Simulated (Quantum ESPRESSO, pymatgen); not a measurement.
# LaP: is the PBEsol cell converged?

A determination of LaP (Journal of Solid State Chemistry 95 346 1991; from the Crystallography Open Database) has the symmetry Fm-3m by its coordinates and, in the standard setting, a = 6.0250 Å; the temperature isn't stated. Of 1 other database entry left by a screen for date, conditions and known doubts (one for each paper, copies merged, outliers from papers on other subjects dropped), 1 agrees within 0.3 % on the edges; its volume differs by -0.6 %. The calculations give a static lattice, without the thermal and zero-point expansion that the measured cell holds, so a cell somewhat smaller than measured can be the better one. Before PBEsol is judged against this, how far do numerical settings move its result?

Main program and level: Quantum ESPRESSO 7.5; plane-wave DFT, scalar-relativistic, without spin-orbit coupling; levels PBEsol, program as each step says.

## (1) The starting structure

The structure is cubic, space group Fm-3m (No. 225). The conventional cell has a = 6.025 Å, b = 6.025 Å, c = 6.025 Å, α = 90.00°, β = 90.00°, γ = 90.00°. Nearest to La lie 6 P at 3.01 Å. Nearest to P lie 6 La at 3.01 Å. Farther neighbours are not listed.

## (2) PBEsol, the base run (Quantum ESPRESSO, GBRV 1.5 ultrasoft)

PBEsol is the base level; it sets the cell against which the other runs are read. The cutoff is 544 eV.

Input file pw.in:

```
&control
  calculation = 'vc-relax'
  pseudo_dir = './'
  outdir = './tmp'
  disk_io = 'none'
  tstress = .true.
  tprnfor = .true.
  forc_conv_thr = 3.89e-04
  etot_conv_thr = 1.0e-4
  nstep = 60
/
&system
  ibrav = 0
  nat = 2
  ntyp = 2
  ecutwfc = 40
  ecutrho = 240
  occupations = 'smearing'
  smearing = 'fd'
  degauss = 0.00367
/
&electrons
  conv_thr = 1.0e-08
  mixing_beta = 0.4
  electron_maxstep = 120
/
&ions
/
&cell
  press_conv_thr = 0.15
/
ATOMIC_SPECIES
  La 138.905 la_pbesol_v1.uspp.F.UPF
  P 30.974 p_pbesol_v1.5.uspp.F.UPF
CELL_PARAMETERS angstrom
  0.00000000 3.01250000 3.01250000
  3.01250000 0.00000000 3.01250000
  3.01250000 3.01250000 0.00000000
ATOMIC_POSITIONS crystal
  La 0.00000000 0.00000000 0.00000000
  P 0.50000000 0.50000000 0.50000000
K_POINTS automatic
  10 10 10 0 0 0
```

The run is started by

```console
> OMP_NUM_THREADS=1 mpirun -n 4 pw.x -nk 4 -in pw.in > pw.x.log
```

The program printed:

```text
Program PWSCF v.7.5 starts

     This program is part of the open-source Quantum ESPRESSO suite
     for quantum simulation of materials; please cite
         "P. Giannozzi et al., J. Phys.:Condens. Matter 21 395502 (2009);
         "P. Giannozzi et al., J. Phys.:Condens. Matter 29 465901 (2017);
         "P. Giannozzi et al., J. Chem. Phys. 152 154105 (2020);
          URL
     in publications or presentations arising from this work. More details at

     Parallel version (MPI & OpenMP), running on       4 processor cores
     Number of MPI processes:                 4
     Threads/MPI process:                     1

     MPI processes distributed on     1 nodes
     413082 MiB available memory on the printing compute node when the environment starts

     Current dimensions of program PWSCF are:
     Max number of different atomic species (ntypx) = 10
     Max number of k-points (npk) =  40000
     Max angular momentum in pseudopotentials (lmaxx) =  4
     Message from routine setup:
     using ibrav=0 with symmetry is DISCOURAGED, use correct ibrav instead

     K-points division:     npool     =       4
     Subspace diagonalization in iterative solution of the eigenvalue problem:
     a serial algorithm will be used

     G-vector sticks info
     --------------------
     sticks:   dense  smooth     PW     G-vecs:    dense   smooth      PW
     Sum        1069     721    211                23289    12627    2109

     Using Slab Decomposition

     bravais-lattice index     =            0
     lattice parameter (alat)  =       8.0508  a.u.
     unit-cell volume          =     368.9842 (a.u.)^3
     number of atoms/cell      =            2
     number of atomic types    =            2
     number of electrons       =        16.00
     number of Kohn-Sham states=           12
     kinetic-energy cutoff     =      40.0000  Ry
     charge density cutoff     =     240.0000  Ry
     scf convergence threshold =      1.0E-08
     mixing beta               =       0.4000
     number of iterations used =            8  plain     mixing
     energy convergence thresh.=      1.0E-04
     force convergence thresh. =      3.9E-04
     press convergence thresh. =      1.5E-01
     Exchange-correlation= SLA  PW   PSX  PSC
                           (   1   4  10   8   0   0   0)
     nstep                     =           60

     celldm(1)=   8.050835  celldm(2)=   0.000000  celldm(3)=   0.000000
     celldm(4)=   0.000000  celldm(5)=   0.000000  celldm(6)=   0.000000

     crystal axes: (cart. coord. in units of alat)
               a(1) = (   0.000000   0.707107   0.707107 )
               a(2) = (   0.707107   0.000000   0.707107 )
               a(3) = (   0.707107   0.707107   0.000000 )

     reciprocal axes: (cart. coord. in units 2 pi/alat)
               b(1) = ( -0.707107  0.707107  0.707107 )
               b(2) = (  0.707107 -0.707107  0.707107 )
               b(3) = (  0.707107  0.707107 -0.707107 )

     PseudoPot. # 1 for La read from file:
     ./la_pbesol_v1.uspp.F.UPF
     Pseudo is Ultrasoft + core correction, Zval = 11.0
     Generated by new atomic code, or converted to UPF format
     Using radial grid of  995 points,  8 beta functions with:
                l(1) =   0
                l(2) =   0
                l(3) =   1
                l(4) =   1
                l(5) =   2
                l(6) =   2
                l(7) =   3
                l(8) =   3
     Q(r) pseudized with  8 coefficients,  rinner =    1.700   1.700   1.700
                                                       1.700   1.700   1.700
                                                       1.700

     PseudoPot. # 2 for P  read from file:
     ./p_pbesol_v1.5.uspp.F.UPF
     Pseudo is Ultrasoft + core correction, Zval =  5.0
     Generated by new atomic code, or converted to UPF format
     Using radial grid of  903 points,  6 beta functions with:
                l(1) =   0
                l(2) =   0
[...]
Q(r) pseudized with  8 coefficients,  rinner =    1.300   1.300   1.300
                                                       1.300   1.300

     atomic species   valence    mass     pseudopotential
     La               11.00   138.90500     La( 1.00)
     P                 5.00    30.97400     P ( 1.00)

     48 Sym. Ops., with inversion, found

   Cartesian axes

     site n.     atom                  positions (alat units)
         1        La     tau(   1) = (   0.0000000   0.0000000   0.0000000  )
         2        P      tau(   2) = (   0.7071068   0.7071068   0.7071068  )

     number of k points=    47  Fermi-Dirac smearing, width (Ry)=  0.0037
     [... k-point list left out ...]

     Dense  grid:    23289 G-vectors     FFT dimensions: (  40,  40,  40)

     Smooth grid:    12627 G-vectors     FFT dimensions: (  36,  36,  36)

     Estimated max dynamical RAM per process >      83.44 MB

     Estimated total dynamical RAM >     316.71 MB

     Check: negative core charge=   -0.000001

     Initial potential from superposition of free atoms

     starting charge      15.9705, renormalised to      16.0000

     negative rho (up, down):  7.650E-02 0.000E+00
     Starting wfcs are   24 randomized atomic wfcs

     total cpu time spent up to now is        1.2 secs
[...]
b(3) = (  0.712617  0.712617 -0.712617 )

     PseudoPot. # 1 for La read from file:
     ./la_pbesol_v1.uspp.F.UPF
     Pseudo is Ultrasoft + core correction, Zval = 11.0
     Generated by new atomic code, or converted to UPF format
     Using radial grid of  995 points,  8 beta functions with:
[...]
Q(r) pseudized with  8 coefficients,  rinner =    1.700   1.700   1.700
                                                       1.700   1.700   1.700
                                                       1.700

     PseudoPot. # 2 for P  read from file:
     ./p_pbesol_v1.5.uspp.F.UPF
     Pseudo is Ultrasoft + core correction, Zval =  5.0
     Generated by new atomic code, or converted to UPF format
     Using radial grid of  903 points,  6 beta functions with:
[...]
l(2) =   0
                l(3) =   1
                l(4) =   1
                l(5) =   2
                l(6) =   2
     Q(r) pseudized with  8 coefficients,  rinner =    1.300   1.300   1.300
                                                       1.300   1.300

     atomic species   valence    mass     pseudopotential
     La               11.00   138.90500     La( 1.00)
     P                 5.00    30.97400     P ( 1.00)

     48 Sym. Ops., with inversion, found

   Cartesian axes

     site n.     atom                  positions (alat units)
         1        La     tau(   1) = (   0.0000000   0.0000000  -0.0000000  )
         2        P      tau(   2) = (   0.7016391   0.7016391   0.7016391  )

     number of k points=    47  Fermi-Dirac smearing, width (Ry)=  0.0037
     [... k-point list left out ...]

     Dense  grid:    22419 G-vectors     FFT dimensions: (  40,  40,  40)

     Smooth grid:    12339 G-vectors     FFT dimensions: (  36,  36,  36)

     Estimated max dynamical RAM per process >      81.36 MB

     Estimated total dynamical RAM >     309.01 MB

     Initial potential from superposition of free atoms

     starting charge      15.9705, renormalised to      16.0000

[...]
Starting wfcs are   24 randomized atomic wfcs

[...]
per-process dynamical memory:    57.1 Mb

     Self-consistent Calculation

[...]
c_bands:  1 eigenvalues not converged
     c_bands:  1 eigenvalues not converged
     c_bands:  1 eigenvalues not converged
     c_bands:  2 eigenvalues not converged
     c_bands:  1 eigenvalues not converged
     c_bands:  1 eigenvalues not converged
     c_bands:  1 eigenvalues not converged
     c_bands:  3 eigenvalues not converged
     c_bands:  2 eigenvalues not converged
     c_bands:  1 eigenvalues not converged
[...]
c_bands:  1 eigenvalues not converged
[...]
c_bands:  1 eigenvalues not converged
     c_bands:  3 eigenvalues not converged
[...]
total energy              =    -117.89746160 Ry
[...]
iteration # 12     ecut=    40.00 Ry     beta= 0.40
     Davidson diagonalization with overlap
     ethr =  1.29E-10,  avg # of iterations =  3.3

[...]
total cpu time spent up to now is       36.5 secs

     total energy              =    -117.89746161 Ry
     estimated scf accuracy    <          8.9E-10 Ry

     iteration # 13     ecut=    40.00 Ry     beta= 0.40
     Davidson diagonalization with overlap
     ethr =  5.57E-12,  avg # of iterations =  5.6

[...]
total cpu time spent up to now is       37.3 secs

     total energy              =    -117.89746161 Ry
     estimated scf accuracy    <          6.0E-10 Ry

     iteration # 14     ecut=    40.00 Ry     beta= 0.40
     Davidson diagonalization with overlap
     ethr =  3.76E-12,  avg # of iterations =  1.3

     negative rho (up, down):  5.887E-02 0.000E+00

     total cpu time spent up to now is       37.8 secs

     total energy              =    -117.89746161 Ry
     estimated scf accuracy    <          1.5E-10 Ry

     iteration # 15     ecut=    40.00 Ry     beta= 0.40
     Davidson diagonalization with overlap
     ethr =  9.57E-13,  avg # of iterations =  3.5

     negative rho (up, down):  5.887E-02 0.000E+00

     total cpu time spent up to now is       38.4 secs

     total energy              =    -117.89746161 Ry
     estimated scf accuracy    <          2.8E-10 Ry

     iteration # 16     ecut=    40.00 Ry     beta= 0.40
     Davidson diagonalization with overlap
     ethr =  9.57E-13,  avg # of iterations =  1.9

     negative rho (up, down):  5.887E-02 0.000E+00

     total cpu time spent up to now is       38.8 secs

     End of self-consistent calculation
     [... eigenvalues left out ...]
     the Fermi energy is     9.2909 ev

!    total energy              =    -117.89746161 Ry
     estimated scf accuracy    <          9.5E-11 Ry
     smearing contrib. (-TS)   =      -0.00014402 Ry
     internal energy E=F+TS    =    -117.89731759 Ry

     The total energy is F=E-TS. E is the sum of the following terms:
     one-electron contribution =      -1.40237745 Ry
     hartree contribution      =       8.15496678 Ry
     xc contribution           =     -54.78877032 Ry
     ewald contribution        =     -69.86113661 Ry

     convergence has been achieved in  16 iterations

     negative rho (up, down):  5.887E-02 0.000E+00

     Forces acting on atoms (cartesian axes, Ry/au):

     atom    1 type  1   force =    -0.00000000    0.00000000   -0.00000000
     atom    2 type  2   force =     0.00000000    0.00000000    0.00000000

     Total force =     0.000000     Total SCF correction =     0.000000

     Computing stress (Cartesian axis) and pressure

     negative rho (up, down):  5.887E-02 0.000E+00
          total   stress  (Ry/bohr**3)                   (kbar)     P=       -0.00
  -0.00000001   0.00000000  -0.00000000           -0.00        0.00       -0.00
   0.00000000  -0.00000001   0.00000000            0.00       -0.00        0.00
  -0.00000000   0.00000000  -0.00000001           -0.00        0.00       -0.00

     Message from routine punch:
     Nothing written, as per user request (disk_io='none')

     [... timings left out ...]
=------------------------------------------------------------------------------=
   JOB DONE.
=------------------------------------------------------------------------------=
```

It took 40 s on 4 MPI ranks of Arm Neoverse V2, shared host; peak memory 0.54 GiB.

Step by step:

| step | energy less that of the first step (eV) | largest force (eV/Å) | volume (Å³) |
| --- | --- | --- | --- |
| 1 | 0.0000 | 0.0000 | 54.68 |
| 2 | -0.0042 | 0.0000 | 54.20 |
| 3 | -0.0069 | 0.0000 | 53.48 |
| 4 | -0.0069 | 0.0000 | 53.42 |
| 5 | -0.0069 | 0.0000 | 53.42 |

| conventional cell, symmetrised | before | after | change |
| --- | --- | --- | --- |
| a (Å) | 6.025 | 5.978 | -0.8 % |
| b (Å) | 6.025 | 5.978 | -0.8 % |
| c (Å) | 6.025 | 5.978 | -0.8 % |
| volume (Å³/atom) | 27.34 | 26.71 | -2.3 % |

The relaxed structure:

```
La P
1.0
     0.00000    2.98921    2.98921
     2.98921    0.00000    2.98921
     2.98921    2.98921    0.00000
La P
1 1
Cartesian
  0.0000 0.0000 0.0000
  2.9892 2.9892 2.9892
```

Quantum ESPRESSO ends a cell relaxation with one calculation on a basis chosen anew, whose energy isn't comparable with those of the walk. The program keeps the symmetry of the start, so no distortion to lower symmetry was tested.

Conventional cell: a = 5.9784 Å (-0.77 %); volume 26.710 Å³ an atom.

PBEsol: volume error -2.3 %.

## (3) PBEsol, k-mesh 5×5×5

This run takes the base input with another k-mesh, to see whether the cell has converged in Brillouin-zone sampling.

Edit pw.in of step 2 so:

```diff
@@ -42,2 +42,2 @@
 K_POINTS automatic
-  10 10 10 0 0 0
+  5 5 5 0 0 0
```

The program printed:

```text
[banner, memory and clock lines left out]
Program PWSCF v.7.5 starts

          URL

     Message from routine setup:
     using ibrav=0 with symmetry is DISCOURAGED, use correct ibrav instead

     G-vector sticks info

     bravais-lattice index     =            0
     lattice parameter (alat)  =       8.0508  a.u.
     unit-cell volume          =     368.9842 (a.u.)^3
     number of atoms/cell      =            2
[...]
Computing stress (Cartesian axis) and pressure

     negative rho (up, down):  5.888E-02 0.000E+00
          total   stress  (Ry/bohr**3)                   (kbar)     P=        0.00
[...]
0.00000000   0.00000000   0.00000000            0.00        0.00        0.00
   0.00000000   0.00000000   0.00000000            0.00        0.00        0.00

     Message from routine punch:
     Nothing written, as per user request (disk_io='none')

     [... timings left out ...]
[key lines of the parts left out:]
!    total energy              =    -117.89592812 Ry
the Fermi energy is     9.2451 ev
convergence has been achieved in  22 iterations
```

Wall time 21 s (4 MPI ranks); peak memory 0.38 GiB.

Conventional cell: a = 5.9784 Å (-0.77 %); volume 26.710 Å³ an atom.

PBEsol, k-mesh 5×5×5: volume error -2.3 %, against -2.3 % for PBEsol; the edges move by 0.00 % at most.

## (4) PBEsol, cutoff 735 eV

This run takes the base input with another plane-wave cutoff, for wavefunctions and density alike. Stress converges more slowly with the basis than energy does, so cells feel a low cutoff first.

Edit pw.in of step 3 so:

```diff
@@ -15,4 +15,4 @@
   ntyp = 2
-  ecutwfc = 40
-  ecutrho = 240
+  ecutwfc = 54
+  ecutrho = 324
   occupations = 'smearing'
@@ -42,2 +42,2 @@
 K_POINTS automatic
-  5 5 5 0 0 0
+  10 10 10 0 0 0
```

The program printed:

```text
[banner, memory and clock lines left out]
Program PWSCF v.7.5 starts

          URL

     Message from routine setup:
     using ibrav=0 with symmetry is DISCOURAGED, use correct ibrav instead

     G-vector sticks info

     bravais-lattice index     =            0
     lattice parameter (alat)  =       8.0508  a.u.
     unit-cell volume          =     368.9842 (a.u.)^3
     number of atoms/cell      =            2
[...]
Computing stress (Cartesian axis) and pressure

     negative rho (up, down):  5.877E-02 0.000E+00
          total   stress  (Ry/bohr**3)                   (kbar)     P=        0.02
[...]
0.00000000   0.00000012   0.00000000            0.00        0.02        0.00
   0.00000000   0.00000000   0.00000012            0.00        0.00        0.02

     Message from routine punch:
     Nothing written, as per user request (disk_io='none')

     [... timings left out ...]
[key lines of the parts left out:]
!    total energy              =    -117.89752986 Ry
the Fermi energy is     9.2910 ev
convergence has been achieved in  17 iterations
```

Wall time 66 s (4 MPI ranks); peak memory 0.69 GiB; 4.4 min of CPU time.

Conventional cell: a = 5.9784 Å (-0.77 %); volume 26.709 Å³ an atom.

PBEsol, cutoff 735 eV: volume error -2.3 %, against -2.3 % for PBEsol; the edges move by 0.00 % at most.

[end of part 1 of 2]

[Logs are printed without paths, hosts, clocks, repeated set-up lines and the standing remarks that a program may print on its own settings, such as how far it seeks lower states.]

[Hosts, paths, dates, database ids (printed as entryN), source tags and the programs' standing remarks are cut or masked in the printed files.]

[Quantum ESPRESSO's closing line is left out.]
